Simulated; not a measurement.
# Charge state −2 of P_i (6-fold void) in BP (F-43m), part 2 of 2

Aim: the structure, spin and electronic states of P_i (6-fold void) in BP (F-43m) with charge −2. The model is a cell of 54 host atoms with 1 P put in.

Plane-wave PAW DFT, r2SCAN; relaxation and single points of a defect supercell at fixed charge in a uniform background.

So far. Step 2 (Relaxing the atoms, r2SCAN): Among the atoms that came to bonding distance: P50–P8 2.44 Å (from 3.21); P50–P18 2.49 Å (from 3.21).

## 3. Levels and charges at this geometry

Level of this step: plane-wave PAW DFT, r2SCAN; single point of a charged defect supercell on the structure relaxed with r2SCAN; PAW set soft_1.

This run also reports how far each state near the gap is spread, and the spin density at the nuclei.

The input, qm2_M1.point/input.yaml:

```yaml
crystal:
  checkpoint: "../qm2_M1.relax.run"
  host: checkpoint
total_charge: -2
basis:
  ecutwfc: 500
  xc_grid: 2
hamiltonian:
  xc: r2scan
  pseudopotentials: { kind: paw, paw: { folder: soft_1 } }
kpoints:
  mp_grid: { grid: [2, 2, 2], shift: [0.5, 0.5, 0.5] }
magnetization:
  spin_polarized: true
  initial_magnetization: 1
  spin_locking: { lock_magnetization: hard }
scf:
  occupations: { method: fixed }
  max_iter: 100
output:
  forces: true
  eigenvalues: true
  charged_corrections:
    epsilon: 9.31
    static_epsilon: 9.42
    defect_position: [0.791667, 0.125, 0.291667]
  eigenstates: { localisation: true }
  populations: true
  efg: {}
  band_densities: [{ bands: [v1, v1] }, { bands: [c1, c1] }]
  write_density: true
  write_potential: true
  volumetric_format: npy
  elf: true
checkpoint:
  read: "../qm2_M1.relax.run"
  write: "../qm2_M1.point.run"
  compress: false
  write_wavefunctions: false
  write_every: 100000
```

Launch:

```bash
> dft run input.yaml --threads 4 --pin off --max-ram 7536MiB --backend cpu --events-out ev --progress --plain --runs-dir out
```

Numbers of over 12 decimals in the logs are rounded to 6 here.

The log of the run:

```text
[...]
crystal.checkpoint: the structure is that of <dir>, a `relax` run, at its step 12: its result, under r2scan at a charge of -2 e; 55 atoms read, 0 with a starting moment; crystal.structure_sha256 for this input is
[...]
Crystal: 55 atoms, lattice volume = 630.129 Å³
Basis set: ecut = 500 eV, 16049 PW (Γ), exchange–correlation on 144×144×144 points (8 copies of the dense FFT grid, shifted against one another)
Bands: 167, of which v1, the nominal top of the filled ones, is band 112 counted from 1 (111 counted from 0)
Symmetry: 1 space group operations
[...]
k-points: 4 of 8 (time reversal used)
[...]
Stability of the state it starts from, as read at its close in the collinear treatment: not read, because the mixer in use, unlike msr1, does not test its closes by its own steps (another_mixer); its run was given moments
Starting moments: Σ|m| = 1 μB on 55 of 55 sites; this step starts from the density that it was given
[...]
SCF iter   1: F=—  HF=-25479.910334 eV  |F-HF|=—  |Δ(HF+E_count)|=         —  Δρ=3.00e-7 (↑2.96e-7 ↓3.00e-7)  dr2=2.35e-9  dr2_τ=8.66e-12  dr2_m=7.83e-12  M=1.000 μB ∫|m|=1.021 μB  β_m=1.20  ethr=3.35e-12  ⟨swp⟩=3.5  Hψ=3138  notcnv=0
[...]
SCF iter   2: F=-25479.910334 eV  HF=-25479.910334 eV  |F-HF|=5.68e-10  |Δ(HF+E_count)|=  3.09e-10  Δρ=2.26e-7 (↑2.26e-7 ↓2.25e-7)  dr2=1.31e-9  dr2_τ=4.95e-12  dr2_m=6.66e-13  M=1.000 μB ∫|m|=1.021 μB  ethr=1.05e-12  ⟨swp⟩=7.2  Hψ=5391  notcnv=0
SCF 1 converged in 2 iterations: F = -25479.910334 eV  dr2 = 1.31e-9
[...]
this state was not tested for a lower state beside it, because the mixer in use, unlike msr1, does not test its closes by its own steps (another_mixer; see scf.mixing.algorithm and scf.lower_state_search)
SCF converged after 2 iterations
Magnetization: 1.0000 μB (112.0000 up, 111.0000 down)
Absolute magnetization: 1.0221 μB (∫|ρ↑−ρ↓|, with the PAW one-centre terms)
[...]
Per-site moments (μB) at R_I (Å): [(0.010221, 0.770884), (0.00599415, 0.807852), (0.010822, 0.769984), [... 52 left out ...]
Free energy (F): -25479.910334 eV
[...]
Internal energy: -25479.910334 eV  (E = F + TS)
E sigma→0 (E₀):  -25479.910334 eV
Fermi energy:    11.267420 (↑ 11.385430, ↓ 10.293978) eV
[...]
--- Forces (eV/Å), atoms counted from 1 ---
  atom   1  B      0.01114941    -0.01449457     0.00321378
  atom   2  P      0.00231435    -0.00192338    -0.00062587
  atom   3  B     -0.00281429     0.00962638     0.00337103
  [... 3 atoms left out ...]
  atom   7  B      0.00069446     0.00148553     0.00430483
  [... 12 atoms left out ...]
  atom  20  P     -0.00340805     0.00664484     0.00037174
  [... 17 atoms left out ...]
  atom  38  P     -0.00201302    -0.00946242    -0.00472451
  atom  39  B      0.00425002     0.00812407     0.00428092
  [... 2 atoms left out ...]
  atom  42  P     -0.00348338    -0.00097699    -0.00386784
  atom  43  B     -0.00132248    -0.00324522     0.00262102
  [... 1 atom left out ...]
  atom  45  B      0.00865642     0.00474600     0.00342658
  [... 4 atoms left out ...]
  atom  50  P     -0.00469333     0.01280990    -0.00498984
  [... 4 atoms left out ...]
  atom  55  P     -0.00305808    -0.01667952     0.01678067
  max |Σ_I F_I| component: 2.38e-3 eV/Å
--- PAW observables at the nuclei: V_zz in 10²¹ V/m², potentials from the cell's mean, atoms counted from 1 ---
  [... 4 lines on atoms farther from the defect left out ...]
  atom   3  B  V_zz =    +0.403961   η = 0.6768   by run symmetry: allowed
            electrostatic potential = -326.873123 V   contact ρ = 485.440817 e/Å³   contact ρ_s (e/Å³): all electrons +0.117597, valence +0.114876
  [... 6 lines on atoms farther from the defect left out ...]
  atom   7  B  V_zz =    -0.104593   η = 0.8042   by run symmetry: allowed
[...]
atom  20  P  V_zz =    -1.669512   η = 0.6519   by run symmetry: allowed
[...]
atom  38  P  V_zz =    +1.412560   η = 0.3302   by run symmetry: allowed
[...]
atom  39  B  V_zz =    +0.369209   η = 0.9728   by run symmetry: allowed
[...]
atom  42  P  V_zz =    +0.871603   η = 0.2558   by run symmetry: allowed
[...]
atom  43  B  V_zz =    -0.048831   η = 0.5701   by run symmetry: allowed
[...]
atom  45  B  V_zz =    +0.186061   η = 0.4107   by run symmetry: allowed
[...]
atom  50  P  V_zz =    -5.700920   η = 0.4310   by run symmetry: allowed
[...]
atom  55  P  V_zz =    -5.469425   η = 0.4532   by run symmetry: allowed
[...]
--- Charged-cell corrections in eV (Makov–Payne, q = -2.000 e, ε = 9.310 of the electrons, 9.420 with the ions) ---
[...]
E_corr1          = +1.042146  (monopole, q²α_M/2εL)
  F Makov-Payne    = n/a  (the rows are of the electrons' constant alone; dft place-levels tells what screens the charge)
[...]
--- Band table (eV; the first three rows and the last of 8) ---
[...]
[... further k-points left out ...]
--- Löwdin populations: 55 sites ---
  site symbol       q [e]    m [muB]
     0      B      3.6848     0.0253
     1      P      4.3213     0.0157
     2      B      3.6868     0.0285
  [... 3 atoms left out ...]
     6      B      3.6611     0.0139
  [... 12 atoms left out ...]
    19      P      4.2642     0.0072
  [... 17 atoms left out ...]
    37      P      4.2589     0.0179
    38      B      3.7257     0.0231
  [... 2 atoms left out ...]
    41      P      4.3311     0.0054
    42      B      3.6597     0.0114
  [... 1 atom left out ...]
    44      B      3.6644     0.0171
  [... 4 atoms left out ...]
    49      P      4.7023     0.0247
  [... 4 atoms left out ...]
    54      P      4.6962     0.0220
  spilling = 0.010314 (of n_electrons = 223.000000)
--- Band densities, each state counted as filled ---
  window                                       electrons  max residual (eV)  cut levels
  bands: [v1, v1]                    1.000000 + 1.000000             1.2e-5           0
  bands: [c1, c1]                    1.000000 + 1.000000             1.8e-4           0
```

Elapsed: 27 s, on 4 threads of Intel Xeon 6975P-C (Granite Rapids), shared host; peak memory 3 GiB.

From eigenstates.tsv, first k-point; energies on the run's zero. The participation number counts the atoms that a state is spread over, of 55; bands count from 0.

| spin | band | energy (eV) | occupation | participation | largest share on | share |
| --- | --- | --- | --- | --- | --- | --- |
| down | 105 | 8.377 | 1.00 | 52.3 | P14 | 0.03 |
| down | 106 | 8.713 | 1.00 | 19.5 | P50 | 0.16 |
| down | 107 | 9.031 | 1.00 | 37.1 | P55 | 0.09 |
| down | 108 | 9.219 | 1.00 | 51.9 | B27 | 0.04 |
| down | 109 | 9.465 | 1.00 | 15.0 | P55 | 0.22 |
| down | 110 | 9.827 | 1.00 | 11.0 | P50 | 0.24 |
| down | 111 | 11.149 | 0.00 | 51.5 | P50 | 0.03 |
| down | 112 | 11.322 | 0.00 | 51.4 | P30 | 0.03 |
| down | 113 | 11.371 | 0.00 | 50.8 | P30 | 0.03 |
| down | 114 | 11.550 | 0.00 | 51.5 | P2 | 0.03 |
| down | 115 | 11.633 | 0.00 | 45.3 | P24 | 0.04 |
| up | 106 | 8.680 | 1.00 | 19.3 | P50 | 0.16 |
| up | 107 | 9.010 | 1.00 | 35.9 | P55 | 0.10 |
| up | 108 | 9.201 | 1.00 | 52.1 | B27 | 0.04 |
| up | 109 | 9.436 | 1.00 | 15.6 | P55 | 0.21 |
| up | 110 | 9.788 | 1.00 | 11.0 | P50 | 0.25 |
| up | 111 | 11.082 | 1.00 | 50.8 | P50 | 0.04 |
| up | 112 | 11.272 | 0.00 | 51.4 | P30 | 0.03 |
| up | 113 | 11.327 | 0.00 | 50.9 | P30 | 0.03 |
| up | 114 | 11.499 | 0.00 | 51.0 | P2 | 0.03 |
| up | 115 | 11.580 | 0.00 | 45.5 | P24 | 0.04 |
| up | 116 | 11.639 | 0.00 | 43.1 | P10 | 0.04 |

Löwdin populations of the atoms near the centre, and their excess over far atoms of the same element, which can also hold differences between inequivalent host sites (the log counts sites from 0):

```
atom  distance from the centre (Å)  electrons  excess
 P55                          0.80      4.696   0.388
  B3                          1.92      3.687   0.017
 B39                          1.95      3.726   0.056
 B45                          1.97      3.664  -0.005
 P20                          1.97      4.264  -0.044
 P38                          2.01      4.259  -0.049
 P50                          2.76      4.702   0.394
 P42                          2.87      4.331   0.023
```

The atoms' spheres hold 0.29 of the 1 μB, none over 0.02 μB.

Isotropic hyperfine couplings from the contact spin densities (Fermi contact term with core polarisation, no dipolar part), the largest:

```csv
atom,isotope,distance from the centre (Å),contact spin density (e/Å³),A (MHz)
P55,31P,0.80,0.403,108.1
P26,31P,3.78,0.390,104.6
P38,31P,2.01,0.370,99.4
P30,31P,4.35,0.361,96.8
P14,31P,3.61,0.317,84.9
P2,31P,4.90,0.310,83.3
P52,31P,3.00,0.273,73.3
P48,31P,4.35,0.248,66.6
P4,31P,4.39,0.240,64.4
P6,31P,4.33,0.226,60.7
```

Spin density in the ab plane at fractional z = 0.292, through the centre, with atoms of P and B within 0.45 Å of it.

Ten even steps from '0' (-1.07 × 1e-3 e/Å³) to '9' (9.76 × 1e-3 e/Å³), each cell a mean:
```
442122211111113311343101223
111122110111111211122111210
111124210112233210011111210
233223311122234200011111111
244322211222222211111111111
123321111232221111332211000
012221110232221111343221000
111111111121112111123222111
221111111111001221111012232
332111111111122221111111134
322111111111233211111233112
211100000011123311112233101
221100000001111111122233101
443110000000111111222332101
464211111100111111122333200
244212222220012221101233211
111112332221012321110122111
110002232111101221111133111
111112211111111100012234311
111122200111111110023322332
111111101221111111025631133
421111101443211122113641135
852111111464322223431221259
963112111244333212662001258
```
Columns run along a (9.6 Å), rows up along b (9.6 Å). Atoms in or near the plane, at fractional coordinates: P at (0.25, 0.25), P at (0.25, 0.58), B at (0.00, 0.34), P at (0.24, 0.92), B at (0.01, 0.65), P at (0.57, 0.26), B at (0.33, 0.00), P at (0.58, 0.59), B at (0.33, 0.34), P at (0.58, 0.92), B at (0.33, 0.67), P at (0.91, 0.27), B at (0.64, 0.01), P at (0.91, 0.58) and more.

ELF of down spins in the ab plane at fractional z = 0.292, through the centre, with atoms of P and B within 0.45 Å of it. It is the smooth field of the valence electrons, not physical close to the nuclei.

Values, 13 rows by 16 columns, each cell a mean:
```
0.41 0.72 0.86 0.42 0.83 0.76 0.66 0.92 0.59 0.63 0.87 0.67 0.71 0.58 0.61 0.63
0.48 0.32 0.53 0.42 0.54 0.70 0.42 0.53 0.59 0.40 0.69 0.55 0.20 0.24 0.57 0.67
0.69 0.51 0.23 0.60 0.91 0.78 0.27 0.09 0.39 0.84 0.90 0.56 0.10 0.08 0.47 0.78
0.73 0.53 0.27 0.42 0.63 0.47 0.57 0.50 0.49 0.67 0.51 0.51 0.53 0.39 0.55 0.69
0.33 0.65 0.76 0.63 0.88 0.58 0.67 0.91 0.64 0.81 0.75 0.51 0.90 0.78 0.70 0.82
0.74 0.66 0.85 0.37 0.42 0.79 0.55 0.70 0.50 0.29 0.75 0.59 0.64 0.71 0.20 0.66
0.63 0.23 0.31 0.61 0.78 0.75 0.32 0.15 0.52 0.85 0.84 0.44 0.12 0.38 0.76 0.85
0.62 0.42 0.22 0.44 0.74 0.72 0.53 0.28 0.37 0.67 0.67 0.57 0.38 0.33 0.61 0.71
0.35 0.77 0.80 0.70 0.80 0.37 0.65 0.85 0.66 0.85 0.58 0.48 0.88 0.73 0.75 0.79
0.71 0.67 0.86 0.32 0.61 0.82 0.65 0.83 0.39 0.40 0.81 0.56 0.68 0.70 0.15 0.65
0.62 0.21 0.41 0.62 0.67 0.71 0.33 0.29 0.62 0.70 0.64 0.36 0.34 0.42 0.61 0.79
0.71 0.35 0.13 0.49 0.84 0.81 0.40 0.13 0.42 0.78 0.70 0.60 0.56 0.53 0.68 0.73
0.45 0.78 0.66 0.63 0.70 0.31 0.57 0.67 0.62 0.75 0.44 0.68 0.75 0.13 0.57 0.70
```
Columns run along a (9.6 Å), rows up along b (9.6 Å). Atoms in or near the plane, at fractional coordinates: P at (0.25, 0.25), P at (0.25, 0.58), B at (0.00, 0.34), P at (0.24, 0.92), B at (0.01, 0.65), P at (0.57, 0.26), B at (0.33, 0.00), P at (0.58, 0.59), B at (0.33, 0.34), P at (0.58, 0.92), B at (0.33, 0.67), P at (0.91, 0.27), B at (0.64, 0.01), P at (0.91, 0.58) and more.

ELF in the ab plane at fractional z = 0.292, through the centre, with atoms of P and B within 0.45 Å of it. It is the smooth field of the valence electrons, not physical close to the nuclei.

Values, 13 rows by 16 columns, each cell a mean:
```
0.41 0.72 0.86 0.42 0.83 0.76 0.66 0.91 0.59 0.63 0.87 0.67 0.71 0.58 0.61 0.63
0.48 0.32 0.53 0.43 0.54 0.70 0.42 0.53 0.59 0.40 0.69 0.54 0.20 0.24 0.57 0.67
0.69 0.51 0.23 0.59 0.91 0.78 0.27 0.09 0.39 0.83 0.90 0.56 0.11 0.08 0.46 0.77
0.72 0.53 0.27 0.42 0.63 0.47 0.57 0.50 0.49 0.67 0.51 0.52 0.53 0.39 0.55 0.69
0.33 0.65 0.76 0.63 0.88 0.58 0.67 0.91 0.64 0.81 0.75 0.51 0.89 0.77 0.70 0.82
0.74 0.66 0.85 0.36 0.42 0.78 0.55 0.70 0.50 0.29 0.74 0.58 0.63 0.71 0.20 0.66
0.63 0.23 0.30 0.60 0.78 0.75 0.32 0.15 0.52 0.85 0.83 0.43 0.12 0.38 0.76 0.84
0.62 0.42 0.22 0.43 0.74 0.72 0.52 0.28 0.37 0.67 0.67 0.57 0.38 0.33 0.61 0.71
0.35 0.77 0.79 0.70 0.80 0.37 0.65 0.85 0.66 0.85 0.58 0.48 0.88 0.73 0.75 0.79
0.71 0.67 0.86 0.31 0.61 0.82 0.65 0.83 0.38 0.40 0.81 0.56 0.68 0.70 0.15 0.65
0.62 0.21 0.41 0.62 0.66 0.71 0.33 0.29 0.61 0.70 0.64 0.36 0.34 0.42 0.60 0.79
0.71 0.35 0.13 0.49 0.84 0.81 0.40 0.13 0.41 0.78 0.70 0.60 0.56 0.53 0.67 0.73
0.46 0.78 0.65 0.62 0.69 0.31 0.58 0.67 0.62 0.75 0.44 0.69 0.74 0.13 0.57 0.71
```
Columns run along a (9.6 Å), rows up along b (9.6 Å). Atoms in or near the plane, at fractional coordinates: P at (0.25, 0.25), P at (0.25, 0.58), B at (0.00, 0.34), P at (0.24, 0.92), B at (0.01, 0.65), P at (0.57, 0.26), B at (0.33, 0.00), P at (0.58, 0.59), B at (0.33, 0.34), P at (0.58, 0.92), B at (0.33, 0.67), P at (0.91, 0.27), B at (0.64, 0.01), P at (0.91, 0.58) and more.

## 4. Results

```json
{"charge": "−2", "total moment": "1.00 μB, locked in the input", "energy gained in the first finished relaxation of this state as set up": "7.13 eV, from the start as set up", "largest displacement from the places given at the start": "1.03 Å", "neighbours of P55": "B 1.85, B 1.89, P 1.98, P 2.44, P 2.49, B 2.64 Å", "states at the filling edge": "highest filled above lowest empty"}
```

**Reading.** At charge −2 the cell relaxes by 7.13 eV from its start (a figure that depends in part on that start) in its first finished relaxation; after the last one (r2SCAN) atoms stand up to 1.03 Å from the places given at the start. The energy fell by 7.132 eV from the randomly displaced start; against the sites as typed, P50 ends farthest off, by 1.03 Å, once the mean shift is taken out. P55 ends 0.80 Å from where it was put, so the defect's name tells the start alone. Under r2SCAN at a 2×2×2 shifted mesh, the highest filled level lies above the lowest empty one, over k-points or spin channels, which fixed occupations don't describe. Under r2SCAN the spin or a carrier reads as spread out; as far as it is, those hyperfine couplings shrink as the cell grows and aren't those of a centre alone. What this leaves open: r2SCAN makes the gap too small and tends to spread out bound carriers.

[Logs are printed without paths, hosts, clocks, repeated set-up lines and the standing remarks that a program may print on its own settings, such as how far it seeks lower states.]

[Hosts, paths, dates, database ids (printed as entryN), source tags and the programs' standing remarks are cut or masked in the printed files.]

[A defect's name tells the site on which it was built; relaxed atoms can leave that site.]

[For some hosts the program warned that the k-mesh of the response run may be too coarse for force constants and the static dielectric constant; such warnings are not shown here.]
